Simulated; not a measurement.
# Se_C in SiC (P6_3mc), charge −1

Wanted: the geometry of Se_C at charge −1 in SiC (P6_3mc), and the states that it brings. We take a cell of 108 host atoms with 1 C taken out and 1 Se put in.

Calculated with an electronic-structure code; plane-wave PAW DFT, r2SCAN; relaxation and single points of a defect supercell at fixed charge in a uniform background.

## (1) Set-up

The cell holds 108 atoms: 54 Si, 53 C and 1 Se. Its edges and angles: a = 9.236 Å, b = 9.236 Å, c = 15.108 Å, α = 90.0°, β = 90.0°, γ = 120.0°. It derives from SiC (space group P6_3mc). Nearest the centre at fractional (0.556, 0.444, 0.542): Se59 at 0.00 Å, Si89 at 1.89 Å, Si53 at 1.89 Å, Si101 at 1.89 Å, Si51 at 1.89 Å, C23 at 3.08 Å, C47 at 3.08 Å, C11 at 3.08 Å. The cell carries charge −1.

The host's dielectric constants go in as inputs: (7.09, 7.09, 7.35) for the electrons alone, (10.43, 10.43, 10.95) with the ions, computed on the host (DFPT, PBEsol, on the r2SCAN cell), and a cell off the functional's own equilibrium shifts the ionic part.

The cell's shortest repeat is 9.2 Å.

The run is spin-polarised, with the moment locked to 1 μB.

## (2) Relaxation, r2SCAN

Each atom starts 0.05 Å or so off its site in a random direction: a symmetric start keeps its symmetry, and would miss off-centre moves and Jahn–Teller distortions. Forces are taken at one point at (¼, ¼, ¼). The cell holds 1 electron more than the neutral one, with a uniform background that keeps it neutral on the whole. The electron count is odd, so at least one spin is unpaired; this run locks the moment at 1 μB.

qm1_M1.relax/input.yaml

```yaml
crystal:
  lattice:
    - [9.23599493, 0.0, 0.0]
    - [-4.61799746, 7.99860624, 0.0]
    - [0.0, 0.0, 15.1078644]
  atoms:
    - { symbol: Si, position: [0.11111111, 0.22222222, 0.8329854] }
    - { symbol: Si, position: [0.22222222, 0.11111111, 0.3329854] }
    - { symbol: Si, position: [0.22222222, 0.11111111, 0.66650102] }
[... 1 atom line left out ...]
    - { symbol: Si, position: [0.0, 0.0, 0.49972248] }
[... 3 atom lines left out ...]
    - { symbol: C, position: [0.11111111, 0.22222222, 0.70799668] }
[... 1 atom line left out ...]
    - { symbol: C, position: [0.22222222, 0.11111111, 0.54152848] }
[... 2 atom lines left out ...]
    - { symbol: Si, position: [0.22222222, 0.44444444, 0.3329854] }
    - { symbol: Si, position: [0.22222222, 0.44444444, 0.66650102] }
[... 1 atom line left out ...]
    - { symbol: Si, position: [0.0, 0.33333333, 0.49972248] }
[... 5 atom lines left out ...]
    - { symbol: C, position: [0.22222222, 0.44444444, 0.54152848] }
[... 5 atom lines left out ...]
    - { symbol: Si, position: [0.0, 0.66666667, 0.49972248] }
[... 2 atom lines left out ...]
    - { symbol: C, position: [0.0, 0.66666667, 0.37436694] }
[... 4 atom lines left out ...]
    - { symbol: Si, position: [0.44444444, 0.22222222, 0.8329854] }
    - { symbol: Si, position: [0.55555556, 0.11111111, 0.3329854] }
    - { symbol: Si, position: [0.55555556, 0.11111111, 0.66650102] }
[... 1 atom line left out ...]
    - { symbol: Si, position: [0.33333333, 0.0, 0.49972248] }
[... 2 atom lines left out ...]
    - { symbol: C, position: [0.33333333, 0.0, 0.37436694] }
    - { symbol: C, position: [0.44444444, 0.22222222, 0.70799668] }
[... 1 atom line left out ...]
    - { symbol: C, position: [0.55555556, 0.11111111, 0.54152848] }
[... 1 atom line left out ...]
    - { symbol: Si, position: [0.44444444, 0.55555556, 0.8329854] }
    - { symbol: Si, position: [0.55555556, 0.44444444, 0.3329854] }
    - { symbol: Si, position: [0.55555556, 0.44444444, 0.66650102] }
[... 1 atom line left out ...]
    - { symbol: Si, position: [0.33333333, 0.33333333, 0.49972248] }
[... 2 atom lines left out ...]
    - { symbol: C, position: [0.33333333, 0.33333333, 0.37436694] }
    - { symbol: C, position: [0.44444444, 0.55555556, 0.70799668] }
[... 1 atom line left out ...]
    - { symbol: Se, position: [0.55555556, 0.44444444, 0.54152848] }
[... 2 atom lines left out ...]
    - { symbol: Si, position: [0.55555556, 0.77777778, 0.3329854] }
    - { symbol: Si, position: [0.55555556, 0.77777778, 0.66650102] }
[... 1 atom line left out ...]
    - { symbol: Si, position: [0.33333333, 0.66666667, 0.49972248] }
[... 2 atom lines left out ...]
    - { symbol: C, position: [0.33333333, 0.66666667, 0.37436694] }
[... 2 atom lines left out ...]
    - { symbol: C, position: [0.55555556, 0.77777778, 0.54152848] }
[... 5 atom lines left out ...]
    - { symbol: Si, position: [0.66666667, 0.0, 0.49972248] }
[... 3 atom lines left out ...]
    - { symbol: C, position: [0.77777778, 0.22222222, 0.70799668] }
[... 3 atom lines left out ...]
    - { symbol: Si, position: [0.77777778, 0.55555556, 0.8329854] }
    - { symbol: Si, position: [0.88888889, 0.44444444, 0.3329854] }
    - { symbol: Si, position: [0.88888889, 0.44444444, 0.66650102] }
[... 1 atom line left out ...]
    - { symbol: Si, position: [0.66666667, 0.33333333, 0.49972248] }
[... 2 atom lines left out ...]
    - { symbol: C, position: [0.66666667, 0.33333333, 0.37436694] }
    - { symbol: C, position: [0.77777778, 0.55555556, 0.70799668] }
[... 1 atom line left out ...]
    - { symbol: C, position: [0.88888889, 0.44444444, 0.54152848] }
[... 2 atom lines left out ...]
    - { symbol: Si, position: [0.88888889, 0.77777778, 0.3329854] }
    - { symbol: Si, position: [0.88888889, 0.77777778, 0.66650102] }
[... 1 atom line left out ...]
    - { symbol: Si, position: [0.66666667, 0.66666667, 0.49972248] }
[... 2 atom lines left out ...]
    - { symbol: C, position: [0.66666667, 0.66666667, 0.37436694] }
    - { symbol: C, position: [0.77777778, 0.88888889, 0.70799668] }
[... 1 atom line left out ...]
    - { symbol: C, position: [0.88888889, 0.77777778, 0.54152848] }
    - { symbol: C, position: [0.77777778, 0.88888889, 0.04152848] }
  host:
    repeats: [3, 3, 1]
    atoms:
      - { symbol: Si, position: [0.33333333, 0.66666667, 0.8329854] }
      - { symbol: Si, position: [0.66666667, 0.33333333, 0.3329854] }
      # ... 10 more atoms of the perfect host
total_charge: -1
basis:
  ecutwfc: 500
  xc_grid: 2
hamiltonian:
  xc: r2scan
  pseudopotentials: { kind: paw, paw: { folder: soft_1 } }
kpoints:
  mp_grid: { grid: [1, 1, 1], shift: [0.25, 0.25, 0.25] }
magnetization:
  spin_polarized: true
  initial_magnetization: 1
  spin_locking: { lock_magnetization: hard }
scf:
  occupations: { method: fixed }
  max_iter: 100
output:
  forces: true
  charged_corrections:
    epsilon: [7.09, 7.09, 7.35]
    static_epsilon: [10.43, 10.43, 10.95]
    defect_position: [0.555556, 0.444444, 0.541528]
relax:
  f_tol: 0.02
  max_steps: 80
  random_displacement: { amplitude: 0.05, seed: 8452 }
checkpoint:
  write: "../qm1_M1.relax.run"
  compress: false
  write_wavefunctions: true
  write_every: 100000
```

On the command line:

```console
> dft run input.yaml --threads 4 --pin off --max-ram 15073MiB --backend cpu --events-out ev --progress --plain --runs-dir out
```

Numbers of over 12 decimals in the logs are rounded to 6 here.

The program printed:

```text
[... repeated set-up lines and file paths are left out, and long positions are rounded to six places ...]
Warning: This run holds its total moment fixed (magnetization.spin_locking.lock_magnetization: hard) and mixes its density by anderson or broyden (scf.mixing.algorithm, typed or taken by auto). [...]
Engine: dft, x86_64-unknown-linux-gnu
Pseudopotentials: kind: paw
Pseudopotential: Si, paw, valence charge 4, recommended cutoff 500 eV (meta_gga), soft_1/Si.paw
Pseudopotential: C, paw, valence charge 4, recommended cutoff 500 eV (meta_gga), soft_1/C.paw
Pseudopotential: Se, paw, valence charge 16, recommended cutoff 500 eV (meta_gga), soft_1/Se.paw
Functional definition: r2SCAN
  parameter k0 = 0.174
  parameter k1 = 0.065
  parameter a1 = 4.9479
  exchange = r2scan_x(k0 = k0, k1 = k1, a1 = a1)
  correlation = r2scan_c
Crystal: 108 atoms, lattice volume = 1116.095 Å³
Basis set: ecut = 500 eV, 28399 PW (Γ), exchange–correlation on 144×144×240 points (8 copies of the dense FFT grid, shifted against one another)
Bands: 331, of which v1, the nominal top of the filled ones, is band 223 counted from 1 (222 counted from 0)
Symmetry: 1 space group operations
k-points: 1
Non-local potential: Si, projectors of the file, l = 0: 2, l = 1: 2, l = 2: 1
Non-local potential: C, projectors of the file, l = 0: 2, l = 1: 2, l = 2: 1
Non-local potential: Se, projectors of the file, l = 0: 2, l = 1: 2, l = 2: 3, l = 3: 1
PAW form: soft (Blöchl's): semilocal exchange-correlation on the pseudo side does not see the compensation charge
PAW frozen core: Si, regenerated for the run's functional (the file was generated under x = pbe(κ = 0.804, μ = 0.219515), c = pbe(β = 0.066725))
PAW frozen core: C, regenerated for the run's functional (the file was generated under x = pbe(κ = 0.804, μ = 0.219515), c = pbe(β = 0.066725))
PAW frozen core: Se, regenerated for the run's functional (the file was generated under x = pbe(κ = 0.804, μ = 0.219515), c = pbe(β = 0.066725))
PAW one-centre angular grid: Si, 302 points (default); XC on 160 Gauss nodes
PAW one-centre angular grid: C, 302 points (default); XC on 219 of its mesh's 2255 points in the sphere
PAW one-centre angular grid: Se, 590 points (default); XC on 160 Gauss nodes
Initial density: superposition of atomic densities (chi_scale 0.1, normalization cell)
Starting moments: Σ|m| = 1 μB on 108 of 108 sites
Initial wavefunctions: pseudopotential atomic-orbital guess
Functional: x = r2scan, c = r2scan; τ floored in thin density (d = 2e-4 eV/Å³)
SCF iter   1: F=—  HF=-53403.722090 eV  |F-HF|=—  |Δ(HF+E_count)|=         —  Δρ=7.13e-2 (↑7.07e-2 ↓7.13e-2)  dr2=2.84e2  dr2_τ=7.36e0  dr2_m=4.84e-3  M=1.000 μB ∫|m|=1.001 μB  β_m=1.20  ethr=3.10e-3  ⟨swp⟩=5.0  Hψ=2248  notcnv=0  defer=210
preconditioner: auto → Resta (q_TF=auto, 2.341 Å⁻¹)  ε∞=3.8  [insulator: Δε(μ)=0.148 eV  Ē_g=13.775 eV  n_scr=244 (ndim 8)  ℏωp=23.2 eV  f_vac=0.000  ε∞_Penn≈3.8]
spin=Collinear: Resta preconditioning applied to the charge; magnetization (m = ρ↑ − ρ↓) channel mixes plain (no charge-response kernel on spin).
SCF iter   2: F=—  HF=-53348.578098 eV  |F-HF|=—  |Δ(HF+E_count)|=    5.51e1  Δρ=4.13e-2 (↑4.13e-2 ↓4.13e-2)  dr2=9.13e1  dr2_τ=3.82e-1  dr2_m=3.44e-3  M=1.000 μB ∫|m|=1.102 μB  β_m=1.20  ethr=3.10e-3  ⟨swp⟩=3.0  Hψ=1123  notcnv=0  defer=211  κ⁻¹=1.0e0(r=1)
SCF iter   3: F=—  HF=-53331.522706 eV  |F-HF|=—  |Δ(HF+E_count)|=    1.71e1  Δρ=1.59e-2 (↑1.59e-2 ↓1.59e-2)  dr2=8.20e0  dr2_τ=3.38e-2  dr2_m=9.57e-4  M=1.000 μB ∫|m|=1.201 μB  β_m=1.20  ethr=3.10e-3  ⟨swp⟩=3.0  Hψ=1117  notcnv=0  defer=212  κ⁻¹=6.3e-2(r=2)
SCF iter   4: F=—  HF=-53332.188244 eV  |F-HF|=—  |Δ(HF+E_count)|=   6.66e-1  Δρ=1.04e-2 (↑1.03e-2 ↓1.04e-2)  dr2=2.80e0  dr2_τ=1.43e-2  dr2_m=1.54e-4  M=1.000 μB ∫|m|=1.195 μB  β_m=1.20  ethr=1.84e-3  ⟨swp⟩=3.0  Hψ=1011  notcnv=0  defer=212  κ⁻¹=5.0e-3(r=3)
SCF iter   5: F=—  HF=-53332.648385 eV  |F-HF|=—  |Δ(HF+E_count)|=   4.60e-1  Δρ=2.27e-3 (↑2.27e-3 ↓2.25e-3)  dr2=2.42e-1  dr2_τ=1.08e-3  dr2_m=4.23e-4  M=1.000 μB ∫|m|=1.208 μB  β_m=1.20  ethr=6.29e-4  ⟨swp⟩=4.0  Hψ=897  notcnv=0  defer=213  κ⁻¹=2.8e-4(r=4)
SCF iter   6: F=—  HF=-53332.669784 eV  |F-HF|=—  |Δ(HF+E_count)|=   2.14e-2  Δρ=7.62e-4 (↑7.62e-4 ↓7.05e-4)  dr2=4.52e-2  dr2_τ=2.95e-4  dr2_m=5.88e-4  M=1.000 μB ∫|m|=1.198 μB  β_m=1.20  ethr=5.44e-5  ⟨swp⟩=4.0  Hψ=913  notcnv=0  defer=213  κ⁻¹=7.1e-5(r=5)
SCF iter   7: F=—  HF=-53332.672694 eV  |F-HF|=—  |Δ(HF+E_count)|=   2.91e-3  Δρ=5.50e-4 (↑5.47e-4 ↓5.50e-4)  dr2=8.41e-3  dr2_τ=6.72e-5  dr2_m=1.23e-5  M=1.000 μB ∫|m|=1.188 μB  β_m=1.20  ethr=1.02e-5  ⟨swp⟩=3.5  Hψ=1011  notcnv=0  defer=213  κ⁻¹=2.4e-5(r=6)
SCF iter   8: F=—  HF=-53332.673990 eV  |F-HF|=—  |Δ(HF+E_count)|=   1.30e-3  Δρ=2.40e-4 (↑2.39e-4 ↓2.40e-4)  dr2=1.65e-3  dr2_τ=8.41e-6  dr2_m=1.38e-5  M=1.000 μB ∫|m|=1.183 μB  β_m=1.20  ethr=1.89e-6  ⟨swp⟩=2.5  Hψ=1006  notcnv=0  defer=213  κ⁻¹=2.4e-6(r=7)
SCF iter   9: F=—  HF=-53332.674584 eV  |F-HF|=—  |Δ(HF+E_count)|=   5.94e-4  Δρ=1.12e-4 (↑1.12e-4 ↓1.07e-4)  dr2=7.37e-4  dr2_τ=2.33e-6  dr2_m=3.77e-6  M=1.000 μB ∫|m|=1.186 μB  β_m=1.20  ethr=3.70e-7  ⟨swp⟩=2.0  Hψ=889  notcnv=0  defer=213  κ⁻¹=1.6e-6(r=8)
SCF iter  10: F=—  HF=-53332.674706 eV  |F-HF|=—  |Δ(HF+E_count)|=   1.22e-4  Δρ=2.66e-5 (↑2.61e-5 ↓2.66e-5)  dr2=4.13e-5  dr2_τ=1.24e-7  dr2_m=7.09e-7  M=1.000 μB ∫|m|=1.186 μB  β_m=1.20  ethr=1.66e-7  ⟨swp⟩=2.5  Hψ=795  notcnv=0  defer=213  κ⁻¹=3.4e-7(r=8)
SCF iter  11: F=—  HF=-53332.674706 eV  |F-HF|=—  |Δ(HF+E_count)|=   3.00e-9  Δρ=1.42e-5 (↑1.42e-5 ↓1.37e-5)  dr2=6.28e-6  dr2_τ=3.97e-8  dr2_m=5.40e-8  M=1.000 μB ∫|m|=1.186 μB  β_m=1.20  ethr=2.25e-9  ⟨swp⟩=5.0  Hψ=2212  notcnv=0  κ⁻¹=1.5e-6(r=8)
SCF iter  12: F=-53332.674704 eV  HF=-53332.674704 eV  |F-HF|=2.58e-7  |Δ(HF+E_count)|=   2.33e-6  Δρ=7.33e-6 (↑7.22e-6 ↓7.33e-6)  dr2=1.51e-6  dr2_τ=8.85e-9  dr2_m=9.12e-9  M=1.000 μB ∫|m|=1.186 μB  ethr=1.41e-9  ⟨swp⟩=3.5  Hψ=1562  notcnv=0
SCF 1 converged in 12 iterations: F = -53332.674704 eV  dr2 = 1.51e-6
  greatest PAW one-centre occupation: 1.000 electrons in one spin orbital (limit 2), on the Se atom at site 58 (counted from 0), in its partial waves of l = 2
relax step   1: F+E_penalty+E_count = -53332.67470367 eV  Δ(F+E_penalty+E_count) = +0.000e0 eV  max|allowed force component| = 1.329e1 eV/Å  Δτ_max = 0.0000 Å  (12 SCF iters, dr2 threshold 1.00e-5 eV, accepted)
[... the SCF cycles and remarks between the steps are left out from here to the last step ...]
[...]
SCF iter   2: F=—  HF=-53344.888416 eV  |F-HF|=—  |Δ(HF+E_count)|=   1.53e-5  Δρ=3.08e-5 (↑3.01e-5 ↓3.08e-5)  dr2=4.96e-5  dr2_τ=7.11e-8  dr2_m=1.05e-8  M=1.000 μB ∫|m|=1.164 μB  β_m=1.20  ethr=3.86e-8  ⟨swp⟩=2.0  Hψ=920  notcnv=0  defer=211  κ⁻¹=1.0e0(r=1)
SCF iter   3: F=—  HF=-53344.887974 eV  |F-HF|=—  |Δ(HF+E_count)|=   4.42e-4  Δρ=1.86e-5 (↑1.84e-5 ↓1.86e-5)  dr2=1.63e-5  dr2_τ=1.62e-8  dr2_m=2.20e-9  M=1.000 μB ∫|m|=1.164 μB  β_m=1.20  ethr=1.11e-8  ⟨swp⟩=2.0  Hψ=458  notcnv=0  defer=207  κ⁻¹=5.7e-2(r=2)
SCF iter   4: F=—  HF=-53344.887975 eV  |F-HF|=—  |Δ(HF+E_count)|=   9.10e-7  Δρ=5.42e-6 (↑5.42e-6 ↓5.42e-6)  dr2=1.69e-6  dr2_τ=4.78e-9  dr2_m=1.56e-9  M=1.000 μB ∫|m|=1.164 μB  β_m=1.20  ethr=3.67e-9  ⟨swp⟩=2.0  Hψ=896  notcnv=0  defer=207  κ⁻¹=6.6e-3(r=3)
SCF iter   5: F=—  HF=-53344.887975 eV  |F-HF|=—  |Δ(HF+E_count)|=   2.85e-7  Δρ=3.68e-6 (↑3.66e-6 ↓3.68e-6)  dr2=5.45e-7  dr2_τ=1.20e-9  dr2_m=4.91e-10  M=1.000 μB ∫|m|=1.164 μB  β_m=1.20  ethr=3.80e-10  ⟨swp⟩=3.0  Hψ=779  notcnv=0  defer=207  κ⁻¹=1.5e-3(r=4)
SCF iter   6: F=—  HF=-53344.887975 eV  |F-HF|=—  |Δ(HF+E_count)|=   3.29e-7  Δρ=2.38e-6 (↑2.38e-6 ↓2.31e-6)  dr2=2.79e-7  dr2_τ=9.69e-10  dr2_m=3.70e-10  M=1.000 μB ∫|m|=1.164 μB  β_m=1.20  ethr=1.23e-10  ⟨swp⟩=2.0  Hψ=890  notcnv=0  defer=207  κ⁻¹=4.8e-4(r=5)
SCF iter   7: F=-53344.887975 eV  HF=-53344.887975 eV  |F-HF|=4.51e-9  |Δ(HF+E_count)|=   3.35e-8  Δρ=8.11e-7 (↑8.03e-7 ↓8.11e-7)  dr2=3.75e-8  dr2_τ=5.40e-11  dr2_m=1.54e-10  M=1.000 μB ∫|m|=1.164 μB  ethr=2.25e-11  ⟨swp⟩=2.5  Hψ=2007  notcnv=0
SCF 9 converged in 7 iterations: F = -53344.887975 eV  dr2 = 3.75e-8
relax step   9: F+E_penalty+E_count = -53344.88797523 eV  Δ(F+E_penalty+E_count) = -9.761e-5 eV  max|allowed force component| = 1.034e-2 eV/Å  Δτ_max = 0.0035 Å  (7 SCF iters, accepted)
NSCF: frozen V_eff on 1 k-points
the band table was solved once a step of the walk had ended and its energy, with any forces and stress, was formed, with the checks that follow a solve (3538 applications of the Hamiltonian). They found nothing against the state; [...]
iter 1 solved again at ethr=8.39e-12 eV; its pass at ethr=3.10e-3 eV (dr2=3.73e-8 eV) is discarded
SCF iter   1: F=—  HF=-53344.887975 eV  |F-HF|=—  |Δ(HF+E_count)|=         —  Δρ=8.11e-7 (↑8.02e-7 ↓8.11e-7)  dr2=3.75e-8  dr2_τ=5.41e-11  dr2_m=1.54e-10  M=1.000 μB ∫|m|=1.164 μB  β_m=1.20  ethr=8.39e-12  ⟨swp⟩=1.0  Hψ=1840  notcnv=0
SCF iter   2: F=-53344.887975 eV  HF=-53344.887975 eV  |F-HF|=1.05e-8  |Δ(HF+E_count)|=   7.00e-9  Δρ=6.06e-7 (↑6.05e-7 ↓6.06e-7)  dr2=1.63e-8  dr2_τ=3.09e-11  dr2_m=8.71e-12  M=1.000 μB ∫|m|=1.164 μB  ethr=8.39e-12  ⟨swp⟩=3.0  Hψ=1155  notcnv=0
SCF 10 converged in 2 iterations: F = -53344.887975 eV  dr2 = 1.63e-8
NSCF: frozen V_eff on 1 k-points
the band table was solved once a step of the walk had ended and its energy, with any forces and stress, was formed, with the checks that follow a solve (2139 applications of the Hamiltonian). They found nothing against the state; [...]
SCF converged after 2 iterations
Stability not checked: this state was not tested for a lower state beside it, because the mixer in use, unlike msr1, does not test its closes by its own steps (another_mixer; see scf.mixing.algorithm and scf.lower_state_search)
Magnetization: 1.0000 μB (223.0000 up, 222.0000 down)
Absolute magnetization: 1.1683 μB (∫|ρ↑−ρ↓|, with the PAW one-centre terms)
Spin contamination: 0.0019 ħ² per cell (⟨S²⟩ above its minimum at these occupations)
Per-site moments (μB) at R_I (Å): [(0.000917841, 0.775651), (0.00154571, 0.769065), (0.00157709, 0.773248), [... 105 left out ...]
Free energy (F): -53344.887975 eV
Harris-Foulkes:  -53344.887975 eV  (|F-HF|=1.05e-8)
Internal energy: -53344.887975 eV  (E = F + TS)
E sigma→0 (E₀):  -53344.887975 eV
Fermi energy:    12.296459 (↑ 12.296459, ↓ 11.900952) eV
--- Per-component energies (eV) ---
  E_band       = 1049.547848
  E_kinetic    = 7279.998421
  E_local      = -8233.349384  (includes V_loc(G=0)·N_el)
  E_nonlocal   = 2008.575722
  E_hartree    = 3409.049949
  E_xc         = -5533.399785
  E_vxc        = -6426.865470  (∫ρ·V_xc dr)
  E_paw        = -35515.411201  (= ΣΔE_a)
  E_vpaw       = -696.643774  (= ΣTr[D̂ρ^β])
  E_aug_tail   = 0.000808  (compensation charges beyond the density's cutoff)
  E_vtau       = 299.731965  (kinetic-family band-sum trace: ∫τ·v_τ [+ j·A + Jᵃ·Aᵃ] dr)
  E_ewald      = -16753.147342
  E_core_change = -7.205163  (= ΣΔE_core)
  E_smearing   = -0.000000  (= −TS)
  E_closure    = 0.000000  (closes the sum)
  E_deformation_potential = -18.260140  (in the stress; not in F)
  Σ components = -53344.887975   (vs F -53344.887975, Δ=0.00e0)
--- Forces (eV/Å), atoms counted from 1 ---
  atom   1  Si     0.00083536     0.00024660    -0.00085848
  atom   2  Si    -0.00133102     0.00049081    -0.00092093
  [... 8 atoms left out ...]
  atom  11  C     -0.00471799     0.00003934    -0.00295545
  [... 11 atoms left out ...]
  atom  23  C     -0.00125614    -0.00240238    -0.00186352
  [... 23 atoms left out ...]
  atom  47  C     -0.00308498    -0.00298223     0.00350170
  [... 3 atoms left out ...]
  atom  51  Si     0.00044120     0.00014693     0.00598460
  [... 1 atom left out ...]
  atom  53  Si     0.00800320     0.00524119     0.00431336
  [... 5 atoms left out ...]
  atom  59  Se    -0.00731942     0.00371932     0.00090473
  [... 11 atoms left out ...]
  atom  71  C      0.00093107     0.00176936    -0.00163914
  [... 17 atoms left out ...]
  atom  89  Si     0.01034897    -0.00608609    -0.00414975
  [... 11 atoms left out ...]
  atom 101  Si    -0.00040062    -0.00729905     0.00345206
  [... 5 atoms left out ...]
  atom 107  C     -0.00203169     0.00347466    -0.00278381
  [... 1 atom left out ...]
  max |Σ_I F_I| component: 3.89e-2 eV/Å
--- Charged-cell corrections in eV (Makov–Payne, q = -1.000 e, ε = [10.430, 10.430, 10.950]) ---
  F (periodic)     = -53344.887975  (uncorrected; the corrections below are reported, never added to it)
  E_corr1          = +0.166523  (monopole, q²α_M/2ε̄L, of the cell on which ε is isotropic)
  F Makov-Payne    = -53344.721453  (F + E_corr1; no measured alignment; for a localised charge, not one spread in a band: unchecked)
  no potential alignment in this run, which stands beside a crystal: run the host's input off dft write-host-input, and read the two finished runs by dft place-levels (neither reads a slab, a wire or a sheet, whose cell leaves a vacuum)
--- Band table (eV) ---
  k-point 0 ↑: bands = ["-39.1989", "-39.1977", "-39.1895", "-39.1844", [... 323 left out ...] "18.2827", "18.3086", "18.3229", "18.3561"]
  k-point 0 ↓: bands = ["-39.1979", "-39.1971", "-39.1885", "-39.1824", [... 323 left out ...] "18.2997", "18.3263", "18.3436", "18.3785"]
--- Relaxed structure (9 steps of the walk, 9 accepted, 0 SCFs on fresh bases) ---
  F+E_penalty+E_count = -53344.88797523 eV   max|allowed force component| = 1.034e-2 eV/Å
  atoms:
    - { symbol: Si, position: [0.112642, 0.221068, 0.833417] }
    - { symbol: Si, position: [0.219129, 0.110639, 0.330038] }
    [... 8 atoms left out ...]
    - { symbol: C, position: [0.218286, 0.106578, 0.542558] }
    [... 11 atoms left out ...]
    - { symbol: C, position: [0.218304, 0.445941, 0.542332] }
    [... 23 atoms left out ...]
    - { symbol: C, position: [0.553459, 0.107906, 0.542013] }
    [... 3 atoms left out ...]
    - { symbol: Si, position: [0.556757, 0.444207, 0.696889] }
    [... 1 atom left out ...]
    - { symbol: Si, position: [0.288432, 0.311937, 0.491273] }
    [... 5 atoms left out ...]
    - { symbol: Se, position: [0.553175, 0.446604, 0.544514] }
    [... 11 atoms left out ...]
    - { symbol: C, position: [0.553906, 0.781456, 0.542366] }
    [... 17 atoms left out ...]
    - { symbol: Si, position: [0.685039, 0.315084, 0.492226] }
    [... 11 atoms left out ...]
    - { symbol: Si, position: [0.688119, 0.711467, 0.491348] }
    [... 5 atoms left out ...]
    - { symbol: C, position: [0.893501, 0.781695, 0.542607] }
    [... 1 atom left out ...]
```

Run time: 11 min. Hardware: 4 threads of Intel Xeon Platinum 8259CL at 2.50GHz (Skylake/Cascade Lake), shared host; peak memory 5.5 GiB.

[end of part 1 of 2]

[Logs are printed without paths, hosts, clocks, repeated set-up lines and the standing remarks that a program may print on its own settings, such as how far it seeks lower states.]

[Hosts, paths, dates, database ids (printed as entryN), source tags and the programs' standing remarks are cut or masked in the printed files.]

[A defect's name tells the site on which it was built; relaxed atoms can leave that site.]

[For some hosts the program warned that the k-mesh of the response run may be too coarse for force constants and the static dielectric constant; such warnings are not shown here.]
